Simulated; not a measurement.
# I_P in BP (F-43m), charge +2, part 2 of 2

How does the lattice of BP (F-43m) respond to I_P at charge +2, and which states lie at the filling edge? The model is a cell of 54 host atoms with 1 P taken out and 1 I put in.

Plane-wave PAW DFT, r2SCAN; relaxation and single points of a defect supercell at fixed charge in a uniform background.

So far: Starting point; Geometry, r2SCAN.

### 3. Levels and charges at this geometry

Level of this step: plane-wave PAW DFT, r2SCAN; single point of a charged defect supercell on the structure relaxed with r2SCAN; PAW set soft_1.

This run also reports how far each state near the gap is spread.

File qp2.point/input.yaml:

```yaml
crystal:
  checkpoint: "../qp2.relax.run"
  host: checkpoint
total_charge: 2
basis:
  ecutwfc: 500
  xc_grid: 2
hamiltonian:
  xc: r2scan
  pseudopotentials: { kind: paw, paw: { folder: soft_1 } }
kpoints:
  mp_grid: { grid: [2, 2, 2], shift: [0.5, 0.5, 0.5] }
scf:
  occupations: { method: fixed }
  max_iter: 100
output:
  forces: true
  eigenvalues: true
  charged_corrections:
    epsilon: 9.31
    static_epsilon: 9.42
    defect_position: [0.25, 0.583333, 0.583333]
  eigenstates: { localisation: true }
  populations: true
  band_densities: [{ bands: [v1, v1] }, { bands: [c1, c1] }]
  write_density: true
  write_potential: true
  volumetric_format: npy
checkpoint:
  read: "../qp2.relax.run"
  write: "../qp2.point.run"
  compress: false
  write_wavefunctions: false
  write_every: 100000
```

The run is started by

```console
$ dft run input.yaml --threads 4 --pin off --max-ram 7536MiB --backend cpu --events-out ev --progress --plain --runs-dir out
```

Numbers of over 12 decimals in the logs are rounded to 6 here.

Log:

```text
[...]
crystal.checkpoint: the structure is that of <dir>, a `relax` run, at its step 5: its result, under r2scan at a charge of 2 e; 54 atoms read, 0 with a starting moment; crystal.structure_sha256 for this input is
[...]
Crystal: 54 atoms, lattice volume = 630.129 Å³
Basis set: ecut = 500 eV, 16049 PW (Γ), exchange–correlation on 144×144×144 points (8 copies of the dense FFT grid, shifted against one another)
Bands: 167, of which v1, the nominal top of the filled ones, is band 113 counted from 1 (112 counted from 0)
Symmetry: 1 space group operations
[...]
k-points: 4 of 8 (time reversal used)
[...]
SCF iter   1: F=—  HF=-31534.344089 eV  |F-HF|=—  |Δ(HF+E_count)|=         —  Δρ=1.03e-6  dr2=6.76e-9  dr2_τ=1.01e-10  ethr=9.47e-12  ⟨swp⟩=3.0  Hψ=1572  notcnv=0
[...]
SCF iter   2: F=-31534.344089 eV  HF=-31534.344089 eV  |F-HF|=1.04e-9  |Δ(HF+E_count)|=   1.75e-9  Δρ=6.63e-7  dr2=2.82e-9  dr2_τ=4.09e-11  ethr=2.99e-12  ⟨swp⟩=8.0  Hψ=3120  notcnv=0
SCF 1 converged in 2 iterations: F = -31534.344089 eV  dr2 = 2.82e-9
[...]
SCF converged after 2 iterations
Free energy (F): -31534.344089 eV
[...]
Internal energy: -31534.344089 eV  (E = F + TS)
E sigma→0 (E₀):  -31534.344089 eV
Fermi energy:    9.349384 eV
[...]
--- Forces (eV/Å), atoms counted from 1 ---
  atom   1  B      0.00124368    -0.00118791    -0.00059975
  atom   2  P     -0.00039414    -0.00014025     0.00071523
  [... 1 atom left out ...]
  atom   4  P     -0.00190526     0.00245810    -0.00137614
  [... 3 atoms left out ...]
  atom   8  P     -0.00027731    -0.00135179     0.00227003
  [... 1 atom left out ...]
  atom  10  I      0.00178580     0.00012595     0.00375111
  [... 6 atoms left out ...]
  atom  17  B     -0.00024607     0.00090949     0.00171746
  [... 11 atoms left out ...]
  atom  29  B      0.00238759    -0.00164858     0.00099632
  [... 3 atoms left out ...]
  atom  33  B     -0.00080166     0.00125827    -0.00105421
  [... 1 atom left out ...]
  atom  35  B      0.00056295     0.00155114    -0.00012859
  [... 10 atoms left out ...]
  atom  46  P      0.00121123    -0.00093152    -0.00306577
  [... 1 atom left out ...]
  atom  48  P     -0.00000158    -0.00040035    -0.00325993
  [... 3 atoms left out ...]
  atom  52  P      0.00103915    -0.00186181    -0.00338893
  [... 2 atoms left out ...]
  max |Σ_I F_I| component: 1.91e-3 eV/Å
--- Charged-cell corrections in eV (Makov–Payne, q = +2.000 e, ε = 9.310 of the electrons, 9.420 with the ions) ---
[...]
E_corr1          = +1.042146  (monopole, q²α_M/2εL)
  F Makov-Payne    = n/a  (the rows are of the electrons' constant alone; dft place-levels tells what screens the charge)
[...]
--- Band table (eV) ---
[...]
[... further k-points left out ...]
--- Löwdin populations: 54 sites ---
  site symbol       q [e]
     0      B      3.6171
     1      P      4.2713
  [... 1 atom left out ...]
     3      P      4.2727
  [... 3 atoms left out ...]
     7      P      4.2727
  [... 1 atom left out ...]
     9      I     15.5840
  [... 6 atoms left out ...]
    16      B      3.5895
  [... 11 atoms left out ...]
    28      B      3.5894
  [... 3 atoms left out ...]
    32      B      3.5895
  [... 1 atom left out ...]
    34      B      3.5888
  [... 10 atoms left out ...]
    45      P      4.2727
  [... 1 atom left out ...]
    47      P      4.2738
  [... 3 atoms left out ...]
    51      P      4.2737
  [... 2 atoms left out ...]
  spilling = 0.007862 (of n_electrons = 226.000000)
--- Band densities, each state counted as filled ---
  window                                       electrons  max residual (eV)  cut levels
  bands: [v1, v1]                               2.000000             1.7e-9           1
  bands: [c1, c1]                               2.000000             1.9e-5           0
```

It took 32 s on 4 threads of Arm Neoverse V1, shared host; peak memory 2.7 GiB.

States next to the filling edge at the first k-point, on the run's own zero (eigenstates.tsv). The participation number counts the atoms that a state is spread over, of 54; bands count from 0.

| spin | band | energy (eV) | occupation | participation | largest share on | share |
| --- | --- | --- | --- | --- | --- | --- |
| both | 107 | 8.059 | 2.00 | 46.2 | B13 | 0.03 |
| both | 108 | 8.400 | 2.00 | 52.6 | B43 | 0.03 |
| both | 109 | 8.400 | 2.00 | 52.6 | B1 | 0.03 |
| both | 110 | 8.579 | 2.00 | 50.4 | B9 | 0.03 |
| both | 111 | 9.349 | 2.00 | 51.9 | B9 | 0.03 |
| both | 112 | 9.349 | 2.00 | 51.9 | B9 | 0.03 |
| both | 113 | 10.996 | 0.00 | 25.0 | I10 | 0.09 |
| both | 114 | 11.212 | 0.00 | 30.7 | I10 | 0.10 |
| both | 115 | 11.213 | 0.00 | 30.7 | I10 | 0.10 |
| both | 116 | 11.431 | 0.00 | 30.2 | B35 | 0.10 |
| both | 117 | 11.650 | 0.00 | 46.4 | B33 | 0.04 |

Under r2SCAN at the first k-point of a 2×2×2 shifted mesh, the highest filled state is spread over 52 of 54 atoms, and the lowest empty one, 1.65 eV above it, is spread over 25 of 54 atoms.

Valence electrons by atom (Löwdin), nearest atoms first, with the excess over far atoms of the same element, which can also hold differences between inequivalent host sites (the log counts sites from 0):

| atom | distance from the centre (Å) | electrons | excess |
| --- | --- | --- | --- |
| I10 | 0.01 | 15.584 | - |
| B17 | 2.22 | 3.590 | -0.027 |
| B33 | 2.22 | 3.589 | -0.027 |
| B29 | 2.22 | 3.589 | -0.027 |
| B35 | 2.23 | 3.589 | -0.027 |
| P46 | 3.25 | 4.273 | 0.003 |
| P8 | 3.25 | 4.273 | 0.003 |
| P4 | 3.25 | 4.273 | 0.003 |

Smooth density of the highest filled band in the ac plane at fractional y = 0.583, through the centre, with atoms of P and I within 0.45 Å of it.

Ten steps, logarithmic in the rise over the least value, from '_' (0.01 × 1e-2 Å⁻³) to '@' (1.33 × 1e-2 Å⁻³), each cell a mean:
```
==##%%@@@@%%**==----##%%@@@@@@**==--==**%%@@@@%%++::..
::==**%%%%%%++--==::==**%%@@%%++--==--==**##%%%%++----
++::--++****++**##++::--++****++####**--::==**++++####
##==....----**%%@@%%++....--==##@@@@%%**::..::==##%%@@
%%**--____..++##%%%%##==....--**@@@@@@##==....--**%%@@
%%**==----..::++##%%##**==::..++##@@@@%%**==::::++##%%
##**++++++++--::++########**--::++##%%%%##**++==::++##
++++++**##**++::..==**%%%%%%##==--==**##%%%%%%##==::==
::--++**####**..__..==##%%@@%%**------++##@@@@%%**==--
--..--++++++##**----::==**####++--==----++##%%%%++--==
**--..::--::==####++==..--==++++**##**--::==****++####
%%++::__..::--**####**--__::==##@@@@%%++::..--++##@@@@
@@##==..__..==**####**--..__--**%%@@@@##==....--**%%@@
@@%%**==::__..==++**++==::..::++##@@@@%%**==::::++##@@
%%%%%%##**==::::--++******++--::++##%%%%%%##**==::++##
##%%@@@@%%##++--::==##%%%%%%**==::++##%%@@@@%%##==::==
--##%%@@@@%%**==----**%%@@@@%%**::::==##%%@@@@%%**--::
::==**%%@@%%++--==--==**%%%%%%++::--::==**%%%%%%++--==
++::--++****++****++::--++****++****++----++****++####
%%++::..--==##%%@@%%++::::--==**%%@@%%++::::--==##@@@@
@@##==..__--**%%@@%%**--....--**%%@@@@##==....--**%%@@
@@%%**==::..==**%%%%##++==::..==##%%%%##++--::::++##@@
@@%%####**==::==**%%%%####**==::++##%%####****==--++##
##%%@@@@%%##++----**%%@@@@%%##++--==**%%%%%%%%##==::++
```
Columns run along a (9.6 Å), rows up along c (9.6 Å). Atoms in or near the plane, at fractional coordinates: P at (0.25, 0.25), I at (0.25, 0.58), P at (0.25, 0.92), P at (0.59, 0.25), P at (0.59, 0.58), P at (0.58, 0.92), P at (0.92, 0.25), P at (0.91, 0.58), P at (0.91, 0.92).

Smooth density of the lowest empty band in the ac plane at fractional y = 0.583, through the centre, with atoms of P and I within 0.45 Å of it.

Values in units of 1e-2 Å⁻³, 13 rows by 16 columns, each cell a mean:
```
0.1 0.2 0.2 0.2 0.2 0.3 0.2 0.2 0.2 0.1 0.2 0.3 0.4 0.5 0.2 0.1
0.6 0.5 0.5 0.6 0.2 0.3 0.2 0.2 0.4 0.3 0.1 0.2 0.2 0.7 0.7 0.4
1.3 1.1 0.8 0.6 0.2 0.2 0.4 0.3 0.2 0.2 0.1 0.2 0.3 0.4 0.5 0.4
1.8 1.5 1.0 1.0 0.4 0.2 0.4 0.4 0.2 0.2 0.2 0.2 0.2 0.3 0.2 0.4
0.9 0.8 0.9 1.2 0.4 0.5 0.2 0.2 0.2 0.2 0.3 0.3 0.3 0.3 0.2 0.3
0.2 0.4 2.2 2.1 0.6 0.9 0.7 0.5 0.5 0.2 0.3 0.2 0.2 0.7 0.4 0.2
0.3 0.5 1.2 2.8 1.7 0.9 1.1 0.8 0.6 0.3 0.2 0.3 0.2 0.3 0.4 0.1
0.4 0.5 0.5 0.4 0.4 1.1 1.6 1.2 0.7 0.2 0.2 0.4 0.3 0.2 0.1 0.1
0.2 0.3 0.3 0.2 0.3 1.0 1.4 1.0 0.8 0.2 0.2 0.3 0.2 0.1 0.1 0.1
0.1 0.1 0.2 0.3 0.2 0.2 0.2 0.3 0.5 0.2 0.2 0.2 0.1 0.2 0.1 0.0
0.1 0.2 0.3 0.7 0.5 0.3 0.3 0.4 0.8 0.6 0.5 0.4 0.2 0.3 0.3 0.1
0.3 0.3 0.2 0.2 0.3 0.2 0.2 0.3 0.3 0.2 0.7 1.1 0.6 0.3 0.1 0.1
0.4 0.4 0.3 0.3 0.2 0.3 0.2 0.2 0.2 0.1 0.4 1.2 1.1 0.6 0.2 0.2
```
Columns run along a (9.6 Å), rows up along c (9.6 Å). Atoms in or near the plane, at fractional coordinates: P at (0.25, 0.25), I at (0.25, 0.58), P at (0.25, 0.92), P at (0.59, 0.25), P at (0.59, 0.58), P at (0.58, 0.92), P at (0.92, 0.25), P at (0.91, 0.58), P at (0.91, 0.92).

Valence density in the ac plane at fractional y = 0.583, through the centre, with atoms of P and I within 0.45 Å of it. It is the smooth field of the valence electrons, not physical close to the nuclei.

Values in e/Å³, 13 rows by 16 columns, each cell a mean:
```
 1  0  1  0  1  1  0  1  1  0  1  0  1  1  0  1
 0  0  0  0  0  1  0  0  0  0  1  0  0  0  0  1
 0  0  0  0  1  1  0  0  0  0  1  0  0  0  0  1
 0  0  0  0  0  0  0  0  0  0  0  0  0  0  0  0
 0  0  1  6  4  1  0  1  1  1  1  1  1  1  1  1
 0  0  1  6 11  3  0  0  1  0  1  0  0  1  0  0
 0  0  0  1  2  1  0  0  0  1  1  0  0  0  0  1
 0  0  0  0  0  0  0  0  0  0  1  0  0  0  0  0
 1  1  1  1  1  1  0  1  1  1  1  0  1  1  1  1
 1  0  1  0  0  1  0  0  1  0  1  0  0  1  0  1
 0  0  0  0  1  1  0  0  0  1  1  0  0  0  0  1
 1  0  0  0  0  1  0  0  0  0  1  0  0  0  0  1
 0  0  0  0  1  1  0  0  0  0  1  0  0  0  0  1
```
Columns run along a (9.6 Å), rows up along c (9.6 Å). Atoms in or near the plane, at fractional coordinates: P at (0.25, 0.25), I at (0.25, 0.58), P at (0.25, 0.92), P at (0.59, 0.25), P at (0.59, 0.58), P at (0.58, 0.92), P at (0.92, 0.25), P at (0.91, 0.58), P at (0.91, 0.92).

From the caveats of place-levels on the r2SCAN run of this state at a 2×2×2 shifted mesh, each cut to its opening words:

- charge +2: it parts from the run at its places by a charge that spreads by about 2.3 Å along one vector (1.4 Å or more is wide), by its potential at epsilon 9.31, taken [...]
- charge +2: its alignment with the host at atomic sites is doubtful: the mean over the far sites moves by -0.0607 eV from their farther parts to their nearer, more than [...]

### 4. Results

- charge: +2
- total moment: none, the run has no spin polarisation
- energy gained in the first finished relaxation of this state as set up: 4.07 eV, from the randomly displaced start
- largest displacement from the ideal sites: 0.27 Å
- neighbours of I10: B 2.22, B 2.22, B 2.22, B 2.23, P 3.25, P 3.25, P 3.25, P 3.25, P 3.25, P 3.25, P 3.25, P 3.25, P 3.25, P 3.26 Å
- move of I10 off its site: 0.00 Å
- highest filled state at the first k-point: spread over 52 of 54 atoms
- lowest empty state at the first k-point: 1.65 eV above it, spread over 25 of 54 atoms

**Reading.** At charge +2 the cell relaxes by 4.07 eV from its start (a figure that depends in part on that start) in its first finished relaxation; after the last one (r2SCAN) atoms stand up to 0.27 Å from the ideal sites; at the first k-point the highest filled state is spread over 52 of 54 atoms and the lowest empty one lies 1.65 eV above it. place-levels (r2SCAN) holds charge +2 at 0 μB, and puts (+2/+1) at 0.70 eV above the valence top, with a gap of 1.41 eV. The energy fell by 4.074 eV from the randomly displaced start; against the sites as typed, B35 ends farthest off, by 0.27 Å, once the mean shift is taken out. Against a neutral run at the same places, place-levels reads the difference in charge as wide (2.25 Å where it is widest against the cell, wide from 1.36 Å); the carrier so read can be that of either run. What this leaves open: r2SCAN makes the gap too small and tends to spread out bound carriers; spin–orbit coupling, which can matter with heavy atoms, is left out.

[Logs are printed without paths, hosts, clocks, repeated set-up lines and the standing remarks that a program may print on its own settings, such as how far it seeks lower states.]

[Hosts, paths, dates, database ids (printed as entryN), source tags and the programs' standing remarks are cut or masked in the printed files.]

[A defect's name tells the site on which it was built; relaxed atoms can leave that site.]

[For some hosts the program warned that the k-mesh of the response run may be too coarse for force constants and the static dielectric constant; such warnings are not shown here.]
